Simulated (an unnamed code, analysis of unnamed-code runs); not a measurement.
# LiTaF6 (R-3): the host for defect calculations, part 2 of 3

Aim: the runs on the perfect crystal LiTaF6 (R-3) that a defect calculation needs first.

unnamed code; plane-wave PAW DFT, PBEsol; single point of the host's primitive cell on a dense mesh (the session's first sound run).

So far: The starting structure; Primitive cell on a dense mesh; Self-consistent run.

### 4. Defect free supercell relaxed from its symmetric sites

This cell, the one that will hold the defects, is built from the relaxed host. Its coarser k-points can move the atoms a little, so it is relaxed from the symmetric sites, as the reference for the test of stability.

This step: plane-wave PAW DFT, PBEsol; relaxation of the defect-free supercell from its symmetric sites (unnamed code).

pristine.symmetric/input.yaml reads:

```yaml
crystal:
  lattice:
    - [5.5633765402, 3.2120169766, 9.0933994807]
    - [-5.5633765402, 3.2120169766, 9.0933994807]
    - [0.0, -6.4240338527, 9.0933995162]
  atoms:
    - { symbol: Li, position: [0.25, 0.25, 0.25] }
    - { symbol: Ta, position: [0.0, 0.0, 0.0] }
    - { symbol: F, position: [0.3758207622, 0.1211114552, 0.3819911769] }
    - { symbol: F, position: [0.1211114552, 0.3819911769, 0.3758207622] }
    - { symbol: F, position: [0.3819911769, 0.3758207622, 0.1211114552] }
    - { symbol: F, position: [0.1241792378, 0.3788885448, 0.1180088231] }
    - { symbol: F, position: [0.3788885448, 0.1180088231, 0.1241792378] }
    - { symbol: F, position: [0.1180088231, 0.1241792378, 0.3788885448] }
    - { symbol: Li, position: [0.25, 0.25, 0.75] }
    - { symbol: Ta, position: [0.0, 0.0, 0.5] }
    - { symbol: F, position: [0.3758207622, 0.1211114552, 0.8819911769] }
    - { symbol: F, position: [0.1211114552, 0.3819911769, 0.8758207622] }
    - { symbol: F, position: [0.3819911769, 0.3758207622, 0.6211114552] }
    - { symbol: F, position: [0.1241792378, 0.3788885448, 0.6180088231] }
    - { symbol: F, position: [0.3788885448, 0.1180088231, 0.6241792378] }
    - { symbol: F, position: [0.1180088231, 0.1241792378, 0.8788885448] }
    - { symbol: Li, position: [0.25, 0.75, 0.25] }
    - { symbol: Ta, position: [0.0, 0.5, 0.0] }
    - { symbol: F, position: [0.3758207622, 0.6211114552, 0.3819911769] }
    - { symbol: F, position: [0.1211114552, 0.8819911769, 0.3758207622] }
    - { symbol: F, position: [0.3819911769, 0.8758207622, 0.1211114552] }
    - { symbol: F, position: [0.1241792378, 0.8788885448, 0.1180088231] }
    - { symbol: F, position: [0.3788885448, 0.6180088231, 0.1241792378] }
    - { symbol: F, position: [0.1180088231, 0.6241792378, 0.3788885448] }
    - { symbol: Li, position: [0.25, 0.75, 0.75] }
    - { symbol: Ta, position: [0.0, 0.5, 0.5] }
    - { symbol: F, position: [0.3758207622, 0.6211114552, 0.8819911769] }
    - { symbol: F, position: [0.1211114552, 0.8819911769, 0.8758207622] }
    - { symbol: F, position: [0.3819911769, 0.8758207622, 0.6211114552] }
    - { symbol: F, position: [0.1241792378, 0.8788885448, 0.6180088231] }
    - { symbol: F, position: [0.3788885448, 0.6180088231, 0.6241792378] }
    - { symbol: F, position: [0.1180088231, 0.6241792378, 0.8788885448] }
    - { symbol: Li, position: [0.75, 0.25, 0.25] }
    - { symbol: Ta, position: [0.5, 0.0, 0.0] }
    - { symbol: F, position: [0.8758207622, 0.1211114552, 0.3819911769] }
    - { symbol: F, position: [0.6211114552, 0.3819911769, 0.3758207622] }
    - { symbol: F, position: [0.8819911769, 0.3758207622, 0.1211114552] }
    - { symbol: F, position: [0.6241792378, 0.3788885448, 0.1180088231] }
    - { symbol: F, position: [0.8788885448, 0.1180088231, 0.1241792378] }
    - { symbol: F, position: [0.6180088231, 0.1241792378, 0.3788885448] }
    - { symbol: Li, position: [0.75, 0.25, 0.75] }
    - { symbol: Ta, position: [0.5, 0.0, 0.5] }
    - { symbol: F, position: [0.8758207622, 0.1211114552, 0.8819911769] }
    - { symbol: F, position: [0.6211114552, 0.3819911769, 0.8758207622] }
    - { symbol: F, position: [0.8819911769, 0.3758207622, 0.6211114552] }
    - { symbol: F, position: [0.6241792378, 0.3788885448, 0.6180088231] }
    - { symbol: F, position: [0.8788885448, 0.1180088231, 0.6241792378] }
    - { symbol: F, position: [0.6180088231, 0.1241792378, 0.8788885448] }
    - { symbol: Li, position: [0.75, 0.75, 0.25] }
    - { symbol: Ta, position: [0.5, 0.5, 0.0] }
    - { symbol: F, position: [0.8758207622, 0.6211114552, 0.3819911769] }
    - { symbol: F, position: [0.6211114552, 0.8819911769, 0.3758207622] }
    - { symbol: F, position: [0.8819911769, 0.8758207622, 0.1211114552] }
    - { symbol: F, position: [0.6241792378, 0.8788885448, 0.1180088231] }
    - { symbol: F, position: [0.8788885448, 0.6180088231, 0.1241792378] }
    - { symbol: F, position: [0.6180088231, 0.6241792378, 0.3788885448] }
    - { symbol: Li, position: [0.75, 0.75, 0.75] }
    - { symbol: Ta, position: [0.5, 0.5, 0.5] }
    - { symbol: F, position: [0.8758207622, 0.6211114552, 0.8819911769] }
    - { symbol: F, position: [0.6211114552, 0.8819911769, 0.8758207622] }
    - { symbol: F, position: [0.8819911769, 0.8758207622, 0.6211114552] }
    - { symbol: F, position: [0.6241792378, 0.8788885448, 0.6180088231] }
    - { symbol: F, position: [0.8788885448, 0.6180088231, 0.6241792378] }
    - { symbol: F, position: [0.6180088231, 0.6241792378, 0.8788885448] }
basis:
  ecutwfc: 420
  xc_grid: 2
hamiltonian:
  xc: pbesol
kpoints:
  mp_grid: { grid: [1, 1, 1] }
scf:
  occupations: { method: fermi_dirac, width: 0.01 }
  max_iter: 80
output:
  forces: true
relax:
  f_tol: 0.01
  max_steps: 60
  escape_saddle: false
checkpoint:
  write: "../pristine.symmetric.run"
  compress: false
  write_wavefunctions: false
  write_every: 100000
```

Run with:

```bash
> dft run input.yaml --threads 4 --pin off --max-ram 7536MiB --backend cpu --events-out ev --progress --plain --runs-dir out
```

Numbers of over 12 decimals in the logs are rounded to 6 here.

The program printed:

```text
[... repeated set-up lines and file paths are left out, and long positions are rounded to six places ...]
[...]
Crystal: 64 atoms, lattice volume = 974.976 Å³
Basis set: ecut = 420 eV, 19063 PW (Γ), exchange–correlation on 150×150×150 points (8 copies of the dense FFT grid, shifted against one another)
Bands: 296, of which v1, the nominal top of the filled ones, is band 232 counted from 1 (231 counted from 0)
Symmetry: 48 space group operations
[...]
k-points: 1
[...]
SCF iter   1: F=—  HF=-118571.234701 eV  |F-HF|=—  |Δ(HF+E_count)|=         —  Δρ=1.26e-2  dr2=1.09e0  ethr=1.77e-3  ⟨swp⟩=6.0  Hψ=1082  notcnv=0  defer=32
[...]
SCF iter   7: F=-118570.952033 eV  HF=-118570.952033 eV  |F-HF|=1.92e-8  |Δ(HF+E_count)|=   1.54e-6  Δρ=3.44e-6  dr2=1.14e-7  ethr=5.39e-10  ⟨swp⟩=3.0  Hψ=748  notcnv=0
SCF 1 converged in 7 iterations: F = -118570.952033 eV  dr2 = 1.14e-7
[...]
relax step   1: F+E_penalty+E_count = -118570.95203292 eV  Δ(F+E_penalty+E_count) = +0.000e0 eV  max|allowed force component| = 7.002e-3 eV/Å  Δτ_max = 0.0000 Å  (7 SCF iters, dr2 threshold 2.50e-6 eV, accepted)
[...]
iter 1 solved again at ethr=2.46e-11 eV; its pass at ethr=3.10e-3 eV (dr2=1.14e-7 eV) is discarded
[...]
SCF iter   2: F=-118570.952033 eV  HF=-118570.952033 eV  |F-HF|=2.57e-8  |Δ(HF+E_count)|=   1.79e-8  Δρ=1.77e-6  dr2=3.76e-8  ethr=2.16e-11  ⟨swp⟩=2.0  Hψ=784  notcnv=0
SCF 2 converged in 2 iterations: F = -118570.952033 eV  dr2 = 3.76e-8
relax step   2: F+E_penalty+E_count = -118570.95203295 eV  Δ(F+E_penalty+E_count) = -2.458e-8 eV  max|allowed force component| = 6.992e-3 eV/Å  Δτ_max = 0.0000 Å  (2 SCF iters, accepted)
SCF converged after 2 iterations
Free energy (F): -118570.952033 eV
[...]
Internal energy: -118570.952033 eV  (E = F + TS)
E sigma→0 (E₀):  -118570.952033 eV
Fermi energy:    2.219873 eV
[...]
--- Forces (eV/Å), atoms counted from 1 ---
  atom   1  Li     0.00000000    -0.00000000     0.00000000
  atom   2  Ta     0.00000000     0.00000000    -0.00000000
  atom   3  F      0.00606326    -0.00348165     0.00642367
  atom   4  F     -0.00604683    -0.00351011     0.00642367
  atom   5  F     -0.00001643     0.00699176     0.00642367
  atom   6  F     -0.00606326     0.00348165    -0.00642367
  atom   7  F      0.00604683     0.00351011    -0.00642367
  atom   8  F      0.00001643    -0.00699176    -0.00642367
  atom   9  Li    -0.00000000     0.00000000     0.00000000
  atom  10  Ta    -0.00000000     0.00000000    -0.00000000
  atom  11  F      0.00606326    -0.00348165     0.00642367
  atom  12  F     -0.00604683    -0.00351011     0.00642367
  atom  13  F     -0.00001643     0.00699176     0.00642367
  atom  14  F     -0.00606326     0.00348165    -0.00642367
  atom  15  F      0.00604683     0.00351011    -0.00642367
  atom  16  F      0.00001643    -0.00699176    -0.00642367
  atom  17  Li    -0.00000000     0.00000000     0.00000000
  atom  18  Ta    -0.00000000     0.00000000    -0.00000000
  atom  19  F      0.00606326    -0.00348165     0.00642367
  atom  20  F     -0.00604683    -0.00351011     0.00642367
  atom  21  F     -0.00001643     0.00699176     0.00642367
  atom  22  F     -0.00606326     0.00348165    -0.00642367
  atom  23  F      0.00604683     0.00351011    -0.00642367
  atom  24  F      0.00001643    -0.00699176    -0.00642367
  atom  25  Li    -0.00000000     0.00000000     0.00000000
  atom  26  Ta     0.00000000     0.00000000     0.00000000
  atom  27  F      0.00606326    -0.00348165     0.00642367
  atom  28  F     -0.00604683    -0.00351011     0.00642367
  atom  29  F     -0.00001643     0.00699176     0.00642367
  atom  30  F     -0.00606326     0.00348165    -0.00642367
  atom  31  F      0.00604683     0.00351011    -0.00642367
  atom  32  F      0.00001643    -0.00699176    -0.00642367
  atom  33  Li    -0.00000000     0.00000000    -0.00000000
  atom  34  Ta    -0.00000000    -0.00000000     0.00000000
  atom  35  F      0.00606326    -0.00348165     0.00642367
  atom  36  F     -0.00604683    -0.00351011     0.00642367
  atom  37  F     -0.00001643     0.00699176     0.00642367
  atom  38  F     -0.00606326     0.00348165    -0.00642367
  atom  39  F      0.00604683     0.00351011    -0.00642367
  atom  40  F      0.00001643    -0.00699176    -0.00642367
[...]
atom  53  F     -0.00001643     0.00699176     0.00642367
  atom  54  F     -0.00606326     0.00348165    -0.00642367
  atom  55  F      0.00604683     0.00351011    -0.00642367
  atom  56  F      0.00001643    -0.00699176    -0.00642367
  atom  57  Li    -0.00000000    -0.00000000    -0.00000000
  atom  58  Ta    -0.00000000     0.00000000    -0.00000000
  atom  59  F      0.00606326    -0.00348165     0.00642367
  atom  60  F     -0.00604683    -0.00351011     0.00642367
  atom  61  F     -0.00001643     0.00699176     0.00642367
  atom  62  F     -0.00606326     0.00348165    -0.00642367
  atom  63  F      0.00604683     0.00351011    -0.00642367
  atom  64  F      0.00001643    -0.00699176    -0.00642367
  max |Σ_I F_I| component: 1.65e-17 eV/Å
--- Relaxed structure (2 steps of the walk, 2 accepted, 0 SCFs on fresh bases) ---
  F+E_penalty+E_count = -118570.95203295 eV   max|allowed force component| = 6.992e-3 eV/Å
  atoms:
    - { symbol: Li, position: [0.25, 0.25, 0.250000] }
    - { symbol: Ta, position: [0.0, 0.0, 0.0] }
    - { symbol: F, position: [0.375821, 0.121111, 0.381991] }
    - { symbol: F, position: [0.121111, 0.381991, 0.3758207622] }
    - { symbol: F, position: [0.381991, 0.375821, 0.121111] }
    - { symbol: F, position: [0.1241792378, 0.3788885448, 0.118009] }
    - { symbol: F, position: [0.3788885448, 0.118009, 0.124179] }
    - { symbol: F, position: [0.118009, 0.1241792378, 0.3788885448] }
    - { symbol: Li, position: [0.250000, 0.250000, 0.75] }
    - { symbol: Ta, position: [0.0, 0.0, 0.5] }
    - { symbol: F, position: [0.375821, 0.1211114552, 0.8819911769] }
    - { symbol: F, position: [0.121111, 0.381991, 0.8758207622] }
    - { symbol: F, position: [0.381991, 0.375821, 0.6211114552] }
    - { symbol: F, position: [0.124179, 0.3788885448, 0.6180088231] }
    - { symbol: F, position: [0.378889, 0.118009, 0.6241792378] }
    - { symbol: F, position: [0.118009, 0.124179, 0.878889] }
    - { symbol: Li, position: [0.250000, 0.75, 0.250000] }
    - { symbol: Ta, position: [0.0, 0.5, 2.7755575615628914e-17] }
    - { symbol: F, position: [0.3758207622, 0.621111, 0.3819911769] }
    - { symbol: F, position: [0.121111, 0.8819911769, 0.375821] }
    - { symbol: F, position: [0.381991, 0.8758207622, 0.121111] }
    - { symbol: F, position: [0.124179, 0.878889, 0.118009] }
    - { symbol: F, position: [0.3788885448, 0.6180088231, 0.124179] }
    - { symbol: F, position: [0.1180088231, 0.6241792378, 0.3788885448] }
    - { symbol: Li, position: [0.25, 0.750000, 0.75] }
    - { symbol: Ta, position: [-5.551115123125783e-17, 0.500000, 0.5] }
    - { symbol: F, position: [0.375821, 0.621111, 0.8819911769] }
    - { symbol: F, position: [0.1211114552, 0.8819911769, 0.8758207622] }
    - { symbol: F, position: [0.381991, 0.8758207622, 0.6211114552] }
    - { symbol: F, position: [0.124179, 0.878889, 0.6180088231] }
    - { symbol: F, position: [0.3788885448, 0.6180088231, 0.6241792378] }
    - { symbol: F, position: [0.1180088231, 0.6241792378, 0.878889] }
    - { symbol: Li, position: [0.75, 0.250000, 0.250000] }
    - { symbol: Ta, position: [0.5, 0.0, 2.7755575615628914e-17] }
    - { symbol: F, position: [0.8758207622, 0.1211114552, 0.381991] }
    - { symbol: F, position: [0.621111, 0.381991, 0.375821] }
    - { symbol: F, position: [0.8819911769, 0.3758207622, 0.121111] }
    - { symbol: F, position: [0.6241792378, 0.3788885448, 0.118009] }
    - { symbol: F, position: [0.878889, 0.118009, 0.124179] }
    - { symbol: F, position: [0.6180088231, 0.124179, 0.378889] }
    - { symbol: Li, position: [0.750000, 0.25, 0.75] }
    - { symbol: Ta, position: [0.500000, -5.551115123125783e-17, 0.5] }
    - { symbol: F, position: [0.875821, 0.121111, 0.8819911769] }
    - { symbol: F, position: [0.621111, 0.3819911769, 0.8758207622] }
    - { symbol: F, position: [0.8819911769, 0.3758207622, 0.6211114552] }
    - { symbol: F, position: [0.6241792378, 0.3788885448, 0.618009] }
    - { symbol: F, position: [0.8788885448, 0.118009, 0.6241792378] }
    - { symbol: F, position: [0.6180088231, 0.124179, 0.8788885448] }
    - { symbol: Li, position: [0.75, 0.75, 0.250000] }
    - { symbol: Ta, position: [0.5, 0.5, 5.551115123125783e-17] }
    - { symbol: F, position: [0.8758207622, 0.621111, 0.381991] }
    - { symbol: F, position: [0.621111, 0.8819911769, 0.375821] }
    - { symbol: F, position: [0.8819911769, 0.8758207622, 0.121111] }
    - { symbol: F, position: [0.624179, 0.8788885448, 0.118009] }
    - { symbol: F, position: [0.8788885448, 0.6180088231, 0.124179] }
    - { symbol: F, position: [0.6180088231, 0.6241792378, 0.3788885448] }
    - { symbol: Li, position: [0.750000, 0.750000, 0.75] }
    - { symbol: Ta, position: [0.5, 0.5, 0.500000] }
    - { symbol: F, position: [0.8758207622, 0.6211114552, 0.881991] }
    - { symbol: F, position: [0.621111, 0.8819911769, 0.875821] }
    - { symbol: F, position: [0.8819911769, 0.875821, 0.6211114552] }
    - { symbol: F, position: [0.6241792378, 0.878889, 0.6180088231] }
    - { symbol: F, position: [0.878889, 0.618009, 0.6241792378] }
    - { symbol: F, position: [0.6180088231, 0.6241792378, 0.8788885448] }
```

The job ended after 8.3 s (4 threads of Arm Neoverse V1, shared host; peak memory 1.2 GiB).

Hardly anything moved in the relaxation; the energy changed by under 0.2 meV an atom.

[end of part 2 of 3]

[Logs are printed without paths, hosts, clocks, repeated set-up lines and the standing remarks that a program may print on its own settings, such as how far it seeks lower states.]

[Hosts, paths, dates, database ids (printed as entryN), source tags and the programs' standing remarks are cut or masked in the printed files.]

[Runs of the host that timed out are not shown.]

[For some hosts the program warned that the k-mesh of the response run may be too coarse for force constants and the static dielectric constant; such warnings are not always shown.]
